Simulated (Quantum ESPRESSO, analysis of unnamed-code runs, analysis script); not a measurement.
# Al2O3 (R-3c):Al_i (8-fold void), transition levels from a 80-atom cell (Quantum ESPRESSO)

Aim: transition levels and formation energies of Al_i (8-fold void) in Al2O3 (R-3c), from a cell of 80 host atoms with 1 Al put in.

Main program and level: Quantum ESPRESSO 7.5; Quantum ESPRESSO plane-wave DFT, PBEsol, GBRV 1.5 PBEsol potentials.

## Step 1: The structure

The cell holds 81 atoms: 33 Al and 48 O. Its edges and angles: a = 10.292 Å, b = 10.292 Å, c = 10.292 Å, α = 55.4°, β = 55.4°, γ = 55.4°. It derives from Al2O3 (space group R-3c). Nearest the centre at fractional (0.495, 0.496, 0.009): Al81 at 0.00 Å, Al63 at 1.93 Å, Al12 at 1.93 Å, O47 at 1.93 Å, O10 at 1.93 Å, O59 at 1.99 Å, O28 at 1.99 Å, O75 at 2.04 Å.

Coordinates:

```
CELL_PARAMETERS angstrom
4.77998 2.75972 8.68628
-4.77998 2.75972 8.68628
0.00000 -5.51945 8.68628
ATOMIC_POSITIONS crystal
Al 0.32395 0.32395 0.32395
Al 0.42605 0.42605 0.42605
Al 0.07395 0.07395 0.07395
Al 0.17605 0.17605 0.17605
O 0.22208 0.02792 0.37500
O 0.47208 0.12500 0.27792
O 0.02792 0.37500 0.22208
O 0.37500 0.22208 0.02792
O 0.12500 0.27792 0.47208
O 0.27792 0.47208 0.12500
Al 0.32395 0.32395 0.82395
Al 0.42605 0.42605 0.92605
Al 0.07395 0.07395 0.57395
Al 0.17605 0.17605 0.67605
O 0.22208 0.02792 0.87500
O 0.47208 0.12500 0.77792
O 0.02792 0.37500 0.72208
O 0.37500 0.22208 0.52792
O 0.12500 0.27792 0.97208
O 0.27792 0.47208 0.62500
Al 0.32395 0.82395 0.32395
Al 0.42605 0.92605 0.42605
Al 0.07395 0.57395 0.07395
Al 0.17605 0.67605 0.17605
O 0.22208 0.52792 0.37500
O 0.47208 0.62500 0.27792
O 0.02792 0.87500 0.22208
O 0.37500 0.72208 0.02792
O 0.12500 0.77792 0.47208
O 0.27792 0.97208 0.12500
Al 0.32395 0.82395 0.82395
Al 0.42605 0.92605 0.92605
Al 0.07395 0.57395 0.57395
Al 0.17605 0.67605 0.67605
O 0.22208 0.52792 0.87500
O 0.47208 0.62500 0.77792
O 0.02792 0.87500 0.72208
O 0.37500 0.72208 0.52792
O 0.12500 0.77792 0.97208
O 0.27792 0.97208 0.62500
Al 0.82395 0.32395 0.32395
Al 0.92605 0.42605 0.42605
Al 0.57395 0.07395 0.07395
Al 0.67605 0.17605 0.17605
O 0.72208 0.02792 0.37500
O 0.97208 0.12500 0.27792
O 0.52792 0.37500 0.22208
O 0.87500 0.22208 0.02792
O 0.62500 0.27792 0.47208
O 0.77792 0.47208 0.12500
Al 0.82395 0.32395 0.82395
Al 0.92605 0.42605 0.92605
Al 0.57395 0.07395 0.57395
Al 0.67605 0.17605 0.67605
O 0.72208 0.02792 0.87500
O 0.97208 0.12500 0.77792
O 0.52792 0.37500 0.72208
O 0.87500 0.22208 0.52792
O 0.62500 0.27792 0.97208
O 0.77792 0.47208 0.62500
Al 0.82395 0.82395 0.32395
Al 0.92605 0.92605 0.42605
Al 0.57395 0.57395 0.07395
Al 0.67605 0.67605 0.17605
O 0.72208 0.52792 0.37500
O 0.97208 0.62500 0.27792
O 0.52792 0.87500 0.22208
O 0.87500 0.72208 0.02792
O 0.62500 0.77792 0.47208
O 0.77792 0.97208 0.12500
Al 0.82395 0.82395 0.82395
Al 0.92605 0.92605 0.92605
Al 0.57395 0.57395 0.57395
Al 0.67605 0.67605 0.67605
O 0.72208 0.52792 0.87500
O 0.97208 0.62500 0.77792
O 0.52792 0.87500 0.72208
O 0.87500 0.72208 0.52792
O 0.62500 0.77792 0.97208
O 0.77792 0.97208 0.62500
Al 0.49484 0.49593 0.00924
```

Known beforehand: the electronic dielectric constant, (3.30, 3.30, 3.26) along x, y and z, and the static one, (9.71, 9.71, 11.85) along x, y and z, from a response run on this crystal (DFPT, PBEsol, ph.x of Quantum ESPRESSO) at that run's own cell.

The cell's shortest repeat is 9.6 Å.

## Step 2: Quantum ESPRESSO: the charge states

Each charge needs its own total energy at its own relaxed structure. These runs start from structures relaxed at a lower cutoff in the same cell. A uniform background keeps charged cells neutral.

Method: Quantum ESPRESSO plane-wave DFT, PBEsol, GBRV 1.5 PBEsol potentials. One state in full; the table below says how the others differ.

The input, pw.in:

```
&CONTROL
  calculation = 'relax'
  prefix = 'pwscf'
  outdir = './tmp'
  pseudo_dir = './pseudo'
  tprnfor = .true.
  disk_io = 'low'
  nstep = 70
  forc_conv_thr = 0.00097
  etot_conv_thr = 0.0001
/
&SYSTEM
  ibrav = 0
  nat = 81
  ntyp = 2
  ecutwfc = 40
  ecutrho = 324
  nbnd = 197
  occupations = 'fixed'
  tot_charge = 1
  nosym = .true.
/
&ELECTRONS
  conv_thr = 8d-08
  electron_maxstep = 100
  mixing_beta = 0.5
/
&IONS
  ion_dynamics = 'bfgs'
/
ATOMIC_SPECIES
Al    26.9815 al_pbesol_v1.uspp.F.UPF
O     15.9990 o_pbesol_v1.2.uspp.F.UPF
CELL_PARAMETERS angstrom
   4.7799813494    2.7597235716    8.6862846280
  -4.7799813494    2.7597235716    8.6862846280
   0.0000000000   -5.5194471434    8.6862846280
ATOMIC_POSITIONS crystal
Al     0.3182933598    0.3172023378    0.3329283680
Al     0.4246420684    0.4269842351    0.4284633541
[... 7 atom lines left out ...]
O      0.2948194899    0.4643694135    0.1166590690
[... 1 atom line left out ...]
Al     0.4106650436    0.4107606233    0.9110478437
[... 11 atom lines left out ...]
Al     0.1673506061    0.6813223992    0.1829390292
[... 3 atom lines left out ...]
O      0.3835138693    0.7049960013    0.0363270451
[... 7 atom lines left out ...]
O      0.4644582186    0.6160562251    0.7954312107
[... 7 atom lines left out ...]
Al     0.6823726042    0.1673451360    0.1818719347
[... 2 atom lines left out ...]
O      0.5359563649    0.3835467492    0.2054599627
[... 11 atom lines left out ...]
O      0.6161311225    0.2948527519    0.9649836480
[... 3 atom lines left out ...]
Al     0.5893761475    0.5894549265    0.0893846239
[... 11 atom lines left out ...]
O      0.7049112819    0.5359199379    0.8840389111
[... 5 atom lines left out ...]
Al     0.4999063977    0.4999383118    0.0005916410
K_POINTS crystal
1
0.25 0.25 0.25 1.0
```

The input, pp_potential.in:

```
&INPUTPP
  prefix = 'pwscf'
  outdir = './tmp'
  filplot = 'potential.dat'
  plot_num = 11
/
&PLOT
  nfile = 1
  filepp(1) = 'potential.dat'
  iflag = 3
  output_format = 6
  fileout = 'potential.cube'
/
```

Started as:

```console
$ OMP_NUM_THREADS=1 mpirun -n 4 pw.x -in pw.in > pw.out
$ OMP_NUM_THREADS=1 mpirun -n 4 pp.x -in pp_potential.in > pp_potential.out
```

The log of the run:

```text
[shortened: banners, details of potentials and solvers, and blank lines are left out]
     one sub-group per band group will be used
     scalapack distributed-memory algorithm (size of sub-group:  2*  2 procs)
     bravais-lattice index     =            0
     lattice parameter (alat)  =      19.4482  a.u.
     unit-cell volume          =    4639.5269 (a.u.)^3
     number of atoms/cell      =           81
     number of atomic types    =            2
     number of electrons       =       386.00
     number of Kohn-Sham states=          197
     kinetic-energy cutoff     =      40.0000  Ry
     charge density cutoff     =     324.0000  Ry
     scf convergence threshold =      8.0E-08
     mixing beta               =       0.5000
     number of iterations used =            8  plain     mixing
     energy convergence thresh.=      1.0E-04
     force convergence thresh. =      9.7E-04
     Exchange-correlation= SLA  PW   PSX  PSC
                           (   1   4  10   8   0   0   0)
     nstep                     =           70
     crystal axes: (cart. coord. in units of alat)
               a(1) = (   0.464457   0.268155   0.844022 )
               a(2) = (  -0.464457   0.268155   0.844022 )
               a(3) = (   0.000000  -0.536309   0.844022 )
     PseudoPot. # 1 for Al read from file:
     al_pbesol_v1.uspp.F.UPF
     Pseudo is Ultrasoft + core correction, Zval =  3.0
[...]
PseudoPot. # 2 for O  read from file:
     o_pbesol_v1.2.uspp.F.UPF
     Pseudo is Ultrasoft + core correction, Zval =  6.0
[...]
atomic species   valence    mass     pseudopotential
     Al                3.00    26.98150     Al( 1.00)
[...]
k = 0.0000 0.0000 0.2962 ( 19818 PWs)   bands (ev):
   -11.6457 -11.0621 -10.6993 -10.5178 -10.5175 -10.4482 -10.3469 -10.3017
[...]
highest occupied, lowest unoccupied level (ev):    13.7666   15.2234
!    total energy              =   -1778.13684125 Ry
     estimated scf accuracy    <       0.00000004 Ry
[...]
convergence has been achieved in  10 iterations
     Forces acting on atoms (cartesian axes, Ry/au):
     atom    1 type  1   force =     0.00018591    0.00005560    0.00039222
[...]
Total force =     0.008979     Total SCF correction =     0.000241
[...]
number of scf cycles    =   1
     number of bfgs steps    =   0
     energy             new  =   -1778.1368412474 Ry
     new trust radius        =       0.0019757252 bohr
[...]
ATOMIC_POSITIONS (crystal)
Al               0.3183133921        0.3172017888        0.3329327792
[...]
Self-consistent Calculation
[...]
k = 0.0000 0.0000 0.2962 ( 19818 PWs)   bands (ev):
   -11.6479 -11.0619 -10.6987 -10.5192 -10.5192 -10.4474 -10.3447 -10.3000
[...]
highest occupied, lowest unoccupied level (ev):    13.7682   15.2260
!    total energy              =   -1778.13695343 Ry
[...]
convergence has been achieved in   6 iterations
     Forces acting on atoms (cartesian axes, Ry/au):
     atom    1 type  1   force =    -0.00035590    0.00038686    0.00013798
[...]
Total force =     0.003646     Total SCF correction =     0.000067
[...]
bfgs converged in   3 scf cycles and   2 bfgs steps
[...]
End of BFGS Geometry Optimization
     Final energy             =   -1778.1369534312 Ry
[...]
ATOMIC_POSITIONS (crystal)
Al               0.3183329014        0.3172375711        0.3329064046
[...]
JOB DONE.
```

Run time: 2.7 min. Hardware: 4 MPI ranks of Arm Neoverse V2, shared host; peak memory 1.9 GiB; 11 min of CPU time.

The runs, on 4 MPI ranks of Arm Neoverse V2, shared host:

| charge | moment held (μB) | k-points | occupations | outcome | force calls | largest force component (eV/Å) | time |
| --- | --- | --- | --- | --- | --- | --- | --- |
| +1 | no spin | one point at (¼, ¼, ¼) | fixed | converged | 3 | 0.015 | 2.7 min |
| +3 | no spin | one point at (¼, ¼, ¼) | fixed | converged | 4 | 0.015 | 3.1 min |
| +2 | 1 | one point at (¼, ¼, ¼) | fixed | converged | 3 | 0.021 | 5.7 min |
| 0 | 1 | one point at (¼, ¼, ¼) | fixed | converged | 3 | 0.023 | 5.6 min |

## Step 3: Corrections and levels

A charged cell interacts with its periodic copies and the background. The energy of a point charge, screened by the host's static dielectric constant, removes the leading part. The potential at far atoms (Gaussian weight of 0.7 Å), less the host's and less the model's, gives a shift, which enters times the charge.

The host is the defect-free supercell at the same k-points; band edges come from the unit cell, dense mesh. Chemical potentials: Al (fcc) and O (O2 molecule), in the same program.

Quantum ESPRESSO, by state, in eV:

| charge | moment (μB) | energy over the host, electrons at the valence top | point-charge term | shift at far sites | its spread | correction |
| --- | --- | --- | --- | --- | --- | --- |
| +1 | 0 | -86.236 | 0.227 | 0.178 | 0.189 | 0.405 |
| +3 | 0 | -98.909 | 2.044 | 0.045 | 0.187 | 2.179 |
| +2 | 1 | -92.573 | 0.908 | 0.111 | 0.188 | 1.131 |
| 0 | 1 | -78.504 | 0.000 | 0.244 | 0.184 | 0.000 |

Potentials at atomic sites for charge +1, some of the atoms:

| atom | distance from the model charge, at the starting site (Å) | potential less the host's (eV) | point-charge model (eV) |
| --- | --- | --- | --- |
| O10 | 1.824 | -0.577 | -0.321 |
| O75 | 1.934 | -0.576 | -0.276 |
| Al44 | 2.822 | 0.144 | -0.058 |
| O6 | 3.225 | 0.272 | -0.013 |
| Al2 | 3.632 | 0.283 | 0.013 |
| O35 | 3.669 | -0.059 | 0.005 |
| Al52 | 3.722 | 0.282 | 0.019 |
| O15 | 4.223 | 0.144 | 0.053 |
| O27 | 4.448 | 0.077 | 0.064 |
| O49 | 4.568 | 0.472 | 0.063 |
| Al11 | 4.795 | 0.095 | 0.060 |
| Al34 | 4.986 | 0.410 | 0.076 |
| Al53 | 5.092 | 0.370 | 0.071 |
| O67 | 5.290 | -0.099 | 0.072 |
| O19 | 5.350 | -0.088 | 0.072 |
| O80 | 5.404 | 0.323 | 0.092 |

Levels between the charges obtained, the lowest state of each, in eV from the valence top:

| level | corrected | uncorrected |
| --- | --- | --- |
| (+3/+2) | 5.287 | 6.335 |
| (+2/+1) | 5.612 | 6.337 |
| (+1/0) | 7.326 | 7.732 |

Limit set by the element alone; other compounds of these elements are not counted. Chemical potentials from the elements' reference states: Al 0.00 eV, O -5.17 eV. Formation energies (Al-rich), with the Fermi level at the valence top and at the conduction bottom (gap 5.99 eV):

| charge | at valence top (eV) | at conduction bottom (eV) | correction included (eV) |
| --- | --- | --- | --- |
| +3 | -6.05 | 11.91 | 2.18 |
| +2 | -0.76 | 11.21 | 1.13 |
| +1 | 4.85 | 10.84 | 0.41 |
| 0 | 12.18 | 12.18 | 0.00 |

```csv
Fermi level (eV),lowest formation energy (eV)
0.00,-6.05
0.54,-4.42
1.09,-2.79
1.63,-1.15
2.18,0.48
2.72,2.11
3.27,3.76
3.81,5.39
4.36,7.02
4.90,8.65
5.44,10.13
5.99,10.84
```

Limit set by the element alone; other compounds of these elements are not counted. Chemical potentials from the elements' reference states: O 0.00 eV, Al -7.75 eV. Formation energy by charge state (O-rich; gap 5.99 eV):

| charge | at valence top (eV) | at conduction bottom (eV) | correction included (eV) |
| --- | --- | --- | --- |
| +3 | 1.70 | 19.67 | 2.18 |
| +2 | 6.99 | 18.97 | 1.13 |
| +1 | 12.60 | 18.59 | 0.41 |
| 0 | 19.93 | 19.93 | 0.00 |

(Fermi level (eV), lowest formation energy (eV)): (0.00, 1.70), (0.54, 3.33), (1.09, 4.97), (1.63, 6.60), (2.18, 8.23), (2.72, 9.86), (3.27, 11.51), (3.81, 13.14), (4.36, 14.77), (4.90, 16.40), (5.44, 17.88), (5.99, 18.59)

## Step 4: Outcome

```json
{
 "gap of the host": "5.99 eV",
 "formation energy at charge plus 3, Fermi level at the valence top, the exchanged atoms from their elements": "-6.05 eV"
}
```

What this shows: With Quantum ESPRESSO, Al_i (8-fold void) has (+3/+2) at 5.29 and (+2/+1) at 5.61 eV from the valence top, in doubt (see the remarks), in a gap of 5.99 eV (charges 0 to +3 were run). The largest correction, 2.179 eV at charge +3, is 2.044 eV from the point charge and 0.135 eV from the shift. Of the steps between neighbouring charges, (+1/0) (7.33 eV) lies outside the gap. Where such a step puts a carrier into a host band, it costs more at these k-points than at the band edge (no band-filling term is applied), and its value means little; where the carrier stays bound, the too small gap or a large relaxation puts the step outside. (+3/+2) stands at 5.29 eV corrected and at 6.09 eV with the shift of the neutral cell alone and (+2/+1) stands at 5.61 eV corrected and at 6.09 eV with the shift of the neutral cell alone; the second value is within 0.25 eV of a band edge or past it. The correction assumes a bound carrier. At charge +2 the farther half of the atoms holds 42 % of the site moments, so the unpaired carrier is spread over the cell. At charge 0, +1 and +2 the highest filled level, taken at these k-points, reaches the height of the host's conduction bottom or passes it, so a bound state there is at best a resonance with the band. The potential shift scatters over the far sites; times the charge that is up to 0.56 eV, a measure of how far the corrections hold. Under Al-rich conditions the lowest formation energy of the charges run is negative for Fermi levels from 0.00 to 2.02 eV. Where the chemical potentials rest on the O2 molecule, as in the limit rich in that element, it is taken at 0 K, with no correction of the binding and no zero-point energy. Keep in mind: one k-point off the zone centre stands for the whole zone; PBEsol makes the gap too small and tends to spread out bound carriers.

[Logs are printed without paths, hosts, clocks, repeated set-up lines and the standing remarks that a program may print on its own settings, such as how far it seeks lower states.]

[Hosts, paths, dates, database ids (printed as entryN), source tags and the programs' standing remarks are cut or masked in the printed files.]

[Where a table of states has a column of steps, it counts the stored structures, which are thinned; the runs took as many ionic steps or more.]

[For some hosts the program warned that the k-mesh of the response run may be too coarse for force constants and the static dielectric constant; such warnings are not shown here.]
